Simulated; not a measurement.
# C (P6_3/mmc, 4 atoms in the cell): phonons and vibrational spectra

Aim: the vibrations of C (P6_3/mmc, 4 atoms in the cell), their spectra, and whether the structure is stable.

Main program and level: unnamed code; DFT LDA, scalar-relativistic, plane waves, PAW.

**Measured values to reproduce.**

For C, hexagonal graphite (earlier work), “The phonon dispersion of graphite by inelastic x-ray scattering” (2007, arxiv:0705.2418) quotes earlier work: lattice constant a 2.464 Å [literature value from earlier neutron diffraction, different sample]; lattice constant c 6.711 Å [literature value from earlier neutron diffraction, different sample]; infrared mode (A2u mode at Gamma) 107.5 meV [literature value quoted in introductory discussion; measurement details not given]; infrared mode (E1u IR-active mode at Gamma) 196.9 meV [literature value quoted in introductory discussion; measurement details not given].

“Can buckling account for the features seen in graphite's Raman spectra?” (2005, arxiv:cond-mat/0510783) quotes from earlier work for C, hexagonal graphite (graphite, earlier literature report): Raman mode (low-frequency E2g mode, zone centre) 42 cm⁻¹ [literature value quoted in the introduction].

The database entry behind the starting cell differs from later determinations by our own check (0.1 to 0.3 % short, probably kX units), so it need not match the best structure at ambient conditions.

## (1) Starting point

The structure is hexagonal, space group P6_3/mmc (No. 194). Conventional cell: a = 2.456 Å, b = 2.456 Å, c = 6.696 Å, α = 90.00°, β = 90.00°, γ = 120.00°. C has 3 C at 1.42 Å nearest. Nearest to C lie 3 C at 1.42 Å.

## (2) Relaxation

The cell and atoms are relaxed, since residual forces and stress would shift the frequencies.

input.yaml reads:

```yaml
crystal:
  lattice:
    - [2.456, 0.0, 0.0]
    - [-1.228, 2.1269583917, 0.0]
    - [0.0, 0.0, 6.696]
  atoms:
    - { symbol: C, position: [0.0, 0.0, 0.75] }
    - { symbol: C, position: [0.0, 0.0, 0.25] }
    - { symbol: C, position: [0.3333333333, 0.6666666667, 0.75] }
    - { symbol: C, position: [0.6666666667, 0.3333333333, 0.25] }
kpoints:
  mp_grid: { grid: [24, 24, 8] }
hamiltonian:
  xc: lda
scf:
  occupations: { method: gaussian, width: 0.1 }
output:
  forces: true
  stress: true
  eigenvalues: true
relax:
  adjacent_minimum: "off"
  f_tol: 0.005
  max_steps: 80
  cell: { stress_tol: 0.05 }
```

The run is started by

```bash
dft run input.yaml --threads 4 --pin off --max-ram 15360MiB --backend cpu --events-out ev --progress --plain --runs-dir out
```

Numbers of over 12 decimals in the logs are rounded to 6 here.

Output:

```text
Engine: dft, aarch64-unknown-linux-gnu
Pseudopotentials: kind: paw
Pseudopotential: C, paw, valence charge 4, recommended cutoff 420 eV (normal), C.paw
Functional definition: SPW92
  exchange = slater_x
  correlation = pw_c
Crystal: 4 atoms, lattice volume = 34.979 Å³
Basis set: ecut = 420 eV, 653 PW (Γ)
Bands: 12, of which v1, the nominal top of the filled ones, is band 8 counted from 1 (7 counted from 0)
Symmetry: 24 space group operations
Space group: P63/mmc (ITA 194), of the structure as read, at distance tolerance 3.3e-5 Å
k-points: 305 of 4608
Non-local potential: C, projectors of the file, l = 0: 2, l = 1: 2, l = 2: 1
PAW form: soft (Blöchl's): semilocal exchange-correlation on the pseudo side does not see the compensation charge
PAW frozen core: C, regenerated for the run's functional, and the local potential with it (the file was generated under x = pbe(κ = 0.804, μ = 0.219515), c = pbe(β = 0.066725))
PAW one-centre angular grid: C, 110 points (default); XC on 64 Gauss nodes
Initial density: superposition of atomic densities (neutral atoms: chi_scale 0, normalization atom), corrected by the library's trained network
Initial wavefunctions: pseudopotential atomic-orbital guess
Functional: x = slater, c = lda
SCF iter   1: F=—  HF=-971.928578 eV  |F-HF|=—  |Δ(HF+E_count)|=         —  Δρ=5.98e-3  dr2=4.32e-3  ethr=1.77e-3  ⟨swp⟩=5.1  Hψ=19594  notcnv=0
preconditioner: auto → none  [metal: Δε(μ)=0.006 eV  Ē_g=15.625 eV  σ=0.100 eV  W_gap=0.03  n_scr=4 (ndim 8)  ℏωp=25.1 eV  f_vac=0.001  D(μ)=0.09/eV (n_scr^D=0)  sad-step TF]
SCF iter   2: F=—  HF=-971.928238 eV  |F-HF|=—  |Δ(HF+E_count)|=   3.40e-4  Δρ=3.35e-3  dr2=1.60e-3  ethr=2.70e-5  ⟨swp⟩=1.4  Hψ=6544  notcnv=0
SCF iter   3: F=—  HF=-971.927962 eV  |F-HF|=—  |Δ(HF+E_count)|=   2.76e-4  Δρ=1.86e-4  dr2=6.67e-6  ethr=1.00e-5  ⟨swp⟩=1.0  Hψ=3661  notcnv=0
SCF iter   4: F=—  HF=-971.927966 eV  |F-HF|=—  |Δ(HF+E_count)|=   3.25e-6  Δρ=4.51e-5  dr2=3.09e-7  ethr=4.17e-8  ⟨swp⟩=2.1  Hψ=5667  notcnv=0
iter 5 did not close the SCF: its close was put off for the readings that it lacked (scf_convergence_deferred on its scf_iter line)
SCF iter   5: F=-971.927966 eV  HF=-971.927966 eV  |F-HF|=5.11e-8  |Δ(HF+E_count)|=   2.53e-7  Δρ=1.50e-5  dr2=6.57e-8  ethr=1.93e-9  ⟨swp⟩=2.0  Hψ=6067  notcnv=0
SCF iter   6: F=-971.927966 eV  HF=-971.927966 eV  |F-HF|=1.15e-9  |Δ(HF+E_count)|=   1.73e-8  Δρ=2.70e-6  dr2=1.71e-9  ethr=4.11e-10  ⟨swp⟩=2.5  Hψ=14317  notcnv=0
SCF 1 converged in 6 iterations: F = -971.927966 eV  dr2 = 1.71e-9
  greatest PAW one-centre occupation: 0.668 electrons in one spin orbital (limit 2), on the C atom at site 1 (counted from 0), in its partial waves of l = 0
relax step   1: F+E_penalty+E_count = -971.92796590 eV  Δ(F+E_penalty+E_count) = +0.000e0 eV  max|allowed force component| = 3.331e-16 eV/Å  Δτ_max = 0.0000 Å  P = -3.893 GPa  Ω = 34.979 Å³  (6 SCF iters, dr2 threshold 1.00e-7 eV, accepted)
Crystal: 4 atoms, lattice volume = 34.640 Å³
Initial density: handed on by an earlier stage of this run
Initial wavefunctions: those handed on with the density
iter 1 solved again at ethr=1.72e-5 eV; its pass at ethr=3.10e-3 eV (dr2=2.76e-3 eV) is discarded
SCF iter   1: F=—  HF=-971.935884 eV  |F-HF|=—  |Δ(HF+E_count)|=         —  Δρ=2.54e-3  dr2=2.62e-3  ethr=1.72e-5  ⟨swp⟩=1.2  Hψ=25589  notcnv=0
preconditioner: auto → none  [metal: Δε(μ)=0.004 eV  Ē_g=15.726 eV  σ=0.100 eV  W_gap=0.02  n_scr=4 (ndim 8)  ℏωp=25.2 eV  f_vac=0.000  D(μ)=0.09/eV (n_scr^D=0)]
SCF iter   2: F=—  HF=-971.934751 eV  |F-HF|=—  |Δ(HF+E_count)|=   1.13e-3  Δρ=7.57e-4  dr2=2.19e-4  ethr=1.64e-5  ⟨swp⟩=2.9  Hψ=6131  notcnv=0
SCF iter   3: F=—  HF=-971.934655 eV  |F-HF|=—  |Δ(HF+E_count)|=   9.51e-5  Δρ=9.63e-5  dr2=9.72e-7  ethr=1.37e-6  ⟨swp⟩=2.2  Hψ=6186  notcnv=0
iter 4 did not close the SCF: its close was put off for the readings that it lacked (scf_convergence_deferred on its scf_iter line)
SCF iter   4: F=-971.934656 eV  HF=-971.934656 eV  |F-HF|=1.29e-9  |Δ(HF+E_count)|=   1.66e-7  Δρ=3.82e-6  dr2=1.48e-9  ethr=6.07e-9  ⟨swp⟩=2.2  Hψ=5577  notcnv=0
iter 5 did not close the SCF: its close was put off for the readings that it lacked (scf_convergence_deferred on its scf_iter line)
SCF iter   5: F=-971.934656 eV  HF=-971.934656 eV  |F-HF|=2.29e-11  |Δ(HF+E_count)|=   2.87e-9  Δρ=8.29e-7  dr2=8.22e-11  ethr=9.23e-12  ⟨swp⟩=2.4  Hψ=6444  notcnv=0
SCF iter   6: F=-971.934656 eV  HF=-971.934656 eV  |F-HF|=5.68e-12  |Δ(HF+E_count)|=  3.18e-12  Δρ=1.77e-7  dr2=8.20e-12  ethr=1.00e-12  ⟨swp⟩=1.1  Hψ=11116  notcnv=0
SCF 2 converged in 6 iterations: F = -971.934656 eV  dr2 = 8.20e-12
  greatest PAW one-centre occupation: 0.670 electrons in one spin orbital (limit 2), on the C atom at site 1 (counted from 0), in its partial waves of l = 0
relax step   2: F+E_penalty+E_count = -971.93465562 eV  Δ(F+E_penalty+E_count) = -6.690e-3 eV  max|allowed force component| = 7.494e-16 eV/Å  Δτ_max = 0.0000 Å  P = -1.202 GPa  Ω = 34.640 Å³  energy of the carried Pulay correction = +1.519e-3 eV  (6 SCF iters, dr2 threshold 4.00e-7 eV, accepted)
Crystal: 4 atoms, lattice volume = 34.519 Å³
iter 1 solved again at ethr=2.68e-6 eV; its pass at ethr=3.10e-3 eV (dr2=4.28e-4 eV) is discarded
SCF iter   1: F=—  HF=-971.935908 eV  |F-HF|=—  |Δ(HF+E_count)|=         —  Δρ=1.05e-3  dr2=4.21e-4  ethr=2.68e-6  ⟨swp⟩=1.1  Hψ=25318  notcnv=0
preconditioner: auto → none  [metal: Δε(μ)=0.004 eV  Ē_g=15.748 eV  σ=0.100 eV  W_gap=0.02  n_scr=4 (ndim 8)  ℏωp=25.3 eV  f_vac=0.000  D(μ)=0.09/eV (n_scr^D=0)]
SCF iter   2: F=—  HF=-971.935726 eV  |F-HF|=—  |Δ(HF+E_count)|=   1.82e-4  Δρ=3.22e-4  dr2=3.59e-5  ethr=2.63e-6  ⟨swp⟩=2.8  Hψ=6117  notcnv=0
SCF iter   3: F=—  HF=-971.935712 eV  |F-HF|=—  |Δ(HF+E_count)|=   1.40e-5  Δρ=4.01e-5  dr2=1.56e-7  ethr=2.24e-7  ⟨swp⟩=2.2  Hψ=6211  notcnv=0
iter 4 did not close the SCF: its close was put off for the readings that it lacked (scf_convergence_deferred on its scf_iter line)
SCF iter   4: F=-971.935712 eV  HF=-971.935712 eV  |F-HF|=8.30e-12  |Δ(HF+E_count)|=   3.07e-8  Δρ=2.12e-6  dr2=7.32e-10  ethr=9.74e-10  ⟨swp⟩=2.2  Hψ=5514  notcnv=0
iter 5 did not close the SCF: its close was put off for the readings that it lacked (scf_convergence_deferred on its scf_iter line)
SCF iter   5: F=-971.935712 eV  HF=-971.935712 eV  |F-HF|=7.96e-13  |Δ(HF+E_count)|=  4.04e-10  Δρ=3.90e-7  dr2=1.43e-11  ethr=4.58e-12  ⟨swp⟩=2.1  Hψ=6102  notcnv=0
SCF iter   6: F=-971.935712 eV  HF=-971.935712 eV  |F-HF|=5.68e-13  |Δ(HF+E_count)|=  1.25e-12  Δρ=6.91e-8  dr2=1.18e-12  ethr=1.00e-12  ⟨swp⟩=1.0  Hψ=8586  notcnv=0
SCF 3 converged in 6 iterations: F = -971.935712 eV  dr2 = 1.18e-12
  greatest PAW one-centre occupation: 0.671 electrons in one spin orbital (limit 2), on the C atom at site 1 (counted from 0), in its partial waves of l = 0
relax step   3: F+E_penalty+E_count = -971.93571201 eV  Δ(F+E_penalty+E_count) = -1.056e-3 eV  max|allowed force component| = 4.256e-16 eV/Å  Δτ_max = 0.0000 Å  P = +0.019 GPa  Ω = 34.519 Å³  energy of the carried Pulay correction = +2.044e-3 eV  (6 SCF iters, dr2 threshold 4.00e-7 eV, accepted)
[...]
relax step   4: F+E_penalty+E_count = -971.93381563 eV  Δ(F+E_penalty+E_count) = +1.896e-3 eV  max|allowed force component| = 5.274e-16 eV/Å  Δτ_max = 0.0000 Å  P = -0.061 GPa  Ω = 34.519 Å³  stress off target by 8.26e-2 GPa  SCF on the basis re-selected at this cell (its energy is not comparable with the rows above)  (8 SCF iters)
[...]
relax step   5: F+E_penalty+E_count = -971.93414701 eV  Δ(F+E_penalty+E_count) = -3.314e-4 eV  max|allowed force component| = 6.106e-16 eV/Å  Δτ_max = 0.0000 Å  P = -0.006 GPa  Ω = 34.458 Å³  energy of the carried Pulay correction = +3.128e-4 eV  (6 SCF iters, dr2 threshold 1.70e-8 eV, accepted)
iter 1 solved again at ethr=1.48e-7 eV; its pass at ethr=3.10e-3 eV (dr2=2.36e-5 eV) is discarded
SCF iter   1: F=—  HF=-971.933815 eV  |F-HF|=—  |Δ(HF+E_count)|=         —  Δρ=1.57e-5  dr2=1.26e-8  ethr=1.48e-7  ⟨swp⟩=3.5  Hψ=30070  notcnv=0
preconditioner: auto → none  [metal: Δε(μ)=0.004 eV  Ē_g=15.744 eV  σ=0.100 eV  W_gap=0.02  n_scr=4 (ndim 8)  ℏωp=25.3 eV  f_vac=0.000  D(μ)=0.09/eV (n_scr^D=0)]
SCF iter   2: F=—  HF=-971.933816 eV  |F-HF|=—  |Δ(HF+E_count)|=   5.18e-7  Δρ=7.77e-6  dr2=2.56e-9  ethr=7.90e-11  ⟨swp⟩=2.6  Hψ=6471  notcnv=0
SCF iter   3: F=—  HF=-971.933816 eV  |F-HF|=—  |Δ(HF+E_count)|=   3.37e-9  Δρ=8.18e-7  dr2=4.12e-11  ethr=1.60e-11  ⟨swp⟩=1.3  Hψ=4080  notcnv=0
iter 4 did not close the SCF: its close was put off for the readings that it lacked (scf_convergence_deferred on its scf_iter line)
SCF iter   4: F=-971.933816 eV  HF=-971.933816 eV  |F-HF|=1.14e-13  |Δ(HF+E_count)|=  4.63e-11  Δρ=7.79e-8  dr2=6.67e-13  ethr=1.00e-12  ⟨swp⟩=2.1  Hψ=5606  notcnv=0
iter 5 did not close the SCF: its close was put off for the readings that it lacked (scf_convergence_deferred on its scf_iter line)
SCF iter   5: F=-971.933816 eV  HF=-971.933816 eV  |F-HF|=1.14e-13  |Δ(HF+E_count)|=  1.14e-13  Δρ=1.72e-8  dr2=2.89e-14  ethr=1.00e-12  ⟨swp⟩=1.0  Hψ=3660  notcnv=0
iter 6 did not close the SCF: its close was put off for the readings that it lacked (scf_convergence_deferred on its scf_iter line)
SCF iter   6: F=-971.933816 eV  HF=-971.933816 eV  |F-HF|=4.55e-13  |Δ(HF+E_count)|=    0.00e0  Δρ=2.59e-9  dr2=1.49e-15  ethr=1.00e-12  ⟨swp⟩=1.0  Hψ=3660  notcnv=0
iter 7 did not close the SCF: its close was put off for the readings that it lacked (scf_convergence_deferred on its scf_iter line)
SCF iter   7: F=-971.933816 eV  HF=-971.933816 eV  |F-HF|=1.14e-13  |Δ(HF+E_count)|=  1.14e-13  Δρ=1.58e-9  dr2=6.04e-16  ethr=1.00e-12  ⟨swp⟩=1.0  Hψ=3660  notcnv=0
SCF iter   8: F=-971.933816 eV  HF=-971.933816 eV  |F-HF|=0.00e0  |Δ(HF+E_count)|=  1.14e-13  Δρ=2.95e-10  dr2=1.73e-17  ethr=1.00e-12  ⟨swp⟩=1.7  Hψ=9337  notcnv=0
SCF 6 converged in 8 iterations: F = -971.933816 eV  dr2 = 1.73e-17
relax step   6: F+E_penalty+E_count = -971.93381575 eV  Δ(F+E_penalty+E_count) = +3.313e-4 eV  max|allowed force component| = 4.256e-16 eV/Å  Δτ_max = 0.0000 Å  P = -0.014 GPa  Ω = 34.458 Å³  stress off target by 3.54e-2 GPa  SCF on the basis re-selected at this cell (its energy is not comparable with the rows above)  (8 SCF iters)
basis re-selected at this cell: Δ(F+E_penalty+E_count) = +3.313e-4 eV, ΔP = -0.007 GPa vs the last step (what re-selecting the basis moved, of the pressure what is left beyond the Pulay correction that the steps carried, after the strain that the cell walked since its last selection, with what the two solves' SCF thresholds leave and, on support functions, any second-order correction that the steps lacked; it is no m [...]
SCF converged after 8 iterations
Free energy (F): -971.933816 eV
Harris-Foulkes:  -971.933816 eV  (|F-HF|=0.00e0)
Internal energy: -971.933382 eV  (E = F + TS)
E sigma→0 (E₀):  -971.933599 eV
Entropy (-TS):   -0.000433 eV (-0.108 meV/atom)
Fermi energy:    6.953327 eV
--- Per-component energies (eV) ---
  E_band       = -34.607789
  E_kinetic    = 366.145057
  E_local      = -612.529456  (includes V_loc(G=0)·N_el)
  E_nonlocal   = 114.293898
  E_hartree    = 182.814203
  E_xc         = -190.714954
  E_vxc        = -237.138883  (∫ρ·V_xc dr)
  E_paw        = -367.850739  (= ΣΔE_a)
  E_vpaw       = -31.006849  (= ΣTr[D̂ρ^β])
  E_aug_tail   = 0.000037  (compensation charges beyond the density's cutoff)
  E_ewald      = -464.342758
  E_core_change = 0.251330  (= ΣΔE_core)
  E_smearing   = -0.000433  (= −TS)
  E_closure    = 0.000000  (closes the sum)
  Σ components = -971.933816   (vs F -971.933816, Δ=0.00e0)
--- Forces (eV/Å), atoms counted from 1 ---
  atom   1  C     -0.00000000    -0.00000000    -0.00000000
  atom   2  C     -0.00000000     0.00000000     0.00000000
  atom   3  C     -0.00000000     0.00000000     0.00000000
  atom   4  C      0.00000000    -0.00000000    -0.00000000
  max |Σ_I F_I| component: 2.22e-16 eV/Å
--- Stress (GPa, compression-positive) ---
       -0.002974       0.000000       0.000000
        0.000000      -0.002974       0.000000
        0.000000       0.000000      -0.035355
  P = ⅓ Tr σ = -0.0138 GPa (-0.138 kbar)
--- Band table (eV; the first three rows and the last of 305) ---
  k-point 0: bands = [... 4 lower, 3.9760, 3.9760, 3.9950, 3.9950, 10.8457, 15.4265, 15.4265, 15.4823]
  k-point 1: bands = [... 4 lower, 3.9768, 3.9768, 3.9942, 3.9942, 11.0466, 15.4286, 15.4286, 15.4791]
  k-point 2: bands = [... 4 lower, 3.9790, 3.9790, 3.9923, 3.9923, 11.6189, 15.4346, 15.4346, 15.4728]
  k-point 304: bands = [... 4 lower, -3.7796, -3.7796, 6.9498, 6.9498, 6.9736, 6.9736, 16.8305, 16.8305]
--- Relaxed structure (4 steps of the walk, 4 accepted, 2 SCFs on fresh bases) ---
  F+E_penalty+E_count = -971.93381575 eV   max|allowed force component| = 4.256e-16 eV/Å   (the final SCF, on the basis selected at the relaxed cell)
  cell:  # Å, volume = 34.4577 Å³
    - [2.444913, 0, 0.0]
    - [-1.222457, 2.117357, 0]
    - [0.0, 0, 6.656234]
  atoms:
    - { symbol: C, position: [0, 0, 0.750000] }
    - { symbol: C, position: [0, 0, 0.25] }
    - { symbol: C, position: [0.333333, 0.666667, 0.750000] }
    - { symbol: C, position: [0.666667, 0.333333, 0.25] }
```

The job ended after 12 s (4 threads of Arm Neoverse V1, shared host; peak memory 0.41 GiB).

The steps of the relaxation:

| step | energy less that of the first step (eV) | largest force component (eV/Å) | pressure (GPa) | volume (Å³) |
| --- | --- | --- | --- | --- |
| 1 | 0.0000 | 0.0000 | -3.89 | 34.98 |
| 2 | -0.0067 | 0.0000 | -1.20 | 34.64 |
| 3 | -0.0077 | 0.0000 | 0.02 | 34.52 |
| 4* | -0.0059 | 0.0000 | -0.06 | 34.52 |
| 5 | -0.0062 | 0.0000 | -0.01 | 34.46 |
| 6* | -0.0059 | 0.0000 | -0.01 | 34.46 |

Relaxation steps marked * repeat the geometry before them on a plane-wave basis chosen anew for their cell, so energy and pressure can jump there.

Forces are held to the 24 operations that the run works with; a distortion that breaks them can't arise in this run.

| conventional cell, symmetrised | before | after | change |
| --- | --- | --- | --- |
| a (Å) | 2.456 | 2.445 | -0.5 % |
| b (Å) | 2.456 | 2.445 | -0.5 % |
| c (Å) | 6.696 | 6.656 | -0.6 % |
| volume (Å³/atom) | 8.74 | 8.61 | -1.5 % |

Final coordinates:

```xyz
4
Lattice="2.4449 0.0000 0.0000 -1.2225 2.1174 0.0000 0.0000 0.0000 6.6562" Properties=species:S:1:pos:R:3 pbc="T T T"
C     0.0000    0.0000    4.9922
C     0.0000    0.0000    1.6641
C     0.0000    1.4116    4.9922
C     1.2225    0.7058    1.6641
```

Numbers from this step:

| Item | Value |
| --- | --- |
| pressure | -0.01377 GPa |
| volume per atom | 8.614 Å³ |
| gap on the k-mesh | 0 eV |

In this step the volume went from 8.74 to 8.61 Å³/atom.

## (3) Relaxing to small forces for the phonons

Phonons need a cell at rest on their own settings, so the relaxation is repeated with tight tolerances on forces and stress, using the mesh and the filling of the phonon run that follows.

input.yaml reads:

```yaml
crystal:
  lattice:
    - [2.4449134672, 0.0, 0.0]
    - [-1.2224567336, 2.1173571727, 0.0]
    - [0.0, 0.0, 6.6562341665]
  atoms:
    - { symbol: C, position: [0.0, 0.0, 0.75] }
    - { symbol: C, position: [0.0, 0.0, 0.25] }
    - { symbol: C, position: [0.3333333333, 0.6666666667, 0.75] }
    - { symbol: C, position: [0.6666666667, 0.3333333333, 0.25] }
kpoints:
  mp_grid: { grid: [24, 24, 8] }
hamiltonian:
  xc: lda
scf:
  occupations: { method: methfessel_paxton, width: 0.2 }
output:
  forces: true
  stress: true
  eigenvalues: true
relax:
  adjacent_minimum: "off"
  f_tol: 0.001
  max_steps: 60
  cell: { stress_tol: 0.01 }
```

Output:

```text
[...]
Crystal: 4 atoms, lattice volume = 34.458 Å³
Basis set: ecut = 420 eV, 653 PW (Γ)
Bands: 12, of which v1, the nominal top of the filled ones, is band 8 counted from 1 (7 counted from 0)
Symmetry: 24 space group operations
[...]
k-points: 305 of 4608
[...]
--- Relaxed structure (3 steps of the walk, 3 accepted, 2 SCFs on fresh bases) ---
[...]
cell:  # Å, volume = 34.4220 Å³
    - [2.444903, 0.0, 0.0]
    - [-1.222451, 2.117348, 0.0]
    - [0.0, 0.0, 6.649407]
  atoms:
    - { symbol: C, position: [0, 0, 0.75] }
    - { symbol: C, position: [0, 0, 0.25] }
    - { symbol: C, position: [0.333333, 0.666667, 0.75] }
    - { symbol: C, position: [0.666667, 0.333333, 0.25] }
[key lines of the parts left out:]
SCF converged after 4 iterations
Free energy (F): -971.933768 eV
Fermi energy:    6.959432 eV
P = ⅓ Tr σ = -0.0029 GPa (-0.029 kbar)
```

The job ended after 9.1 s (4 threads; peak memory 0.41 GiB).

The steps of the relaxation:

```csv
step,energy less that of the first step (eV),largest force component (eV/Å),pressure (GPa),volume (Å³)
1,0.0000,0.0000,-0.01,34.46
2,-0.0001,0.0000,0.00,34.43
3*,0.0000,0.0000,-0.01,34.43
4,-0.0001,0.0000,0.00,34.42
5*,0.0000,0.0000,0.00,34.42
```

Relaxation steps marked * repeat the geometry before them on a plane-wave basis chosen anew for their cell, so energy and pressure can jump there.

Forces are held to the 24 operations that the run works with; a distortion that breaks them can't arise in this run.

| conventional cell, symmetrised | before | after | change |
| --- | --- | --- | --- |
| a (Å) | 2.445 | 2.445 | -0.0 % |
| b (Å) | 2.445 | 2.445 | -0.0 % |
| c (Å) | 6.656 | 6.649 | -0.1 % |
| volume (Å³/atom) | 8.61 | 8.61 | -0.1 % |

The relaxed structure:

```xyz
4
Lattice="2.4449 0.0000 0.0000 -1.2225 2.1173 0.0000 0.0000 0.0000 6.6494" Properties=species:S:1:pos:R:3 pbc="T T T"
C     0.0000    0.0000    4.9871
C     0.0000    0.0000    1.6624
C     0.0000    1.4116    4.9871
C     1.2225    0.7058    1.6624
```

Numbers from this step:

- pressure: -0.002912 GPa
- volume per atom: 8.606 Å³

The forces vanish by symmetry and the pressure is -0.003 GPa, within the tolerances set. The cell now holds 8.61 Å³/atom.

(Part 1 of 2 ends here.)

[Logs are printed without paths, hosts, clocks, repeated set-up lines and the standing remarks that a program may print on its own settings, such as how far it seeks lower states.]

[Hosts, paths, dates, database ids (printed as entryN), source tags and the programs' standing remarks are cut or masked in the printed files.]
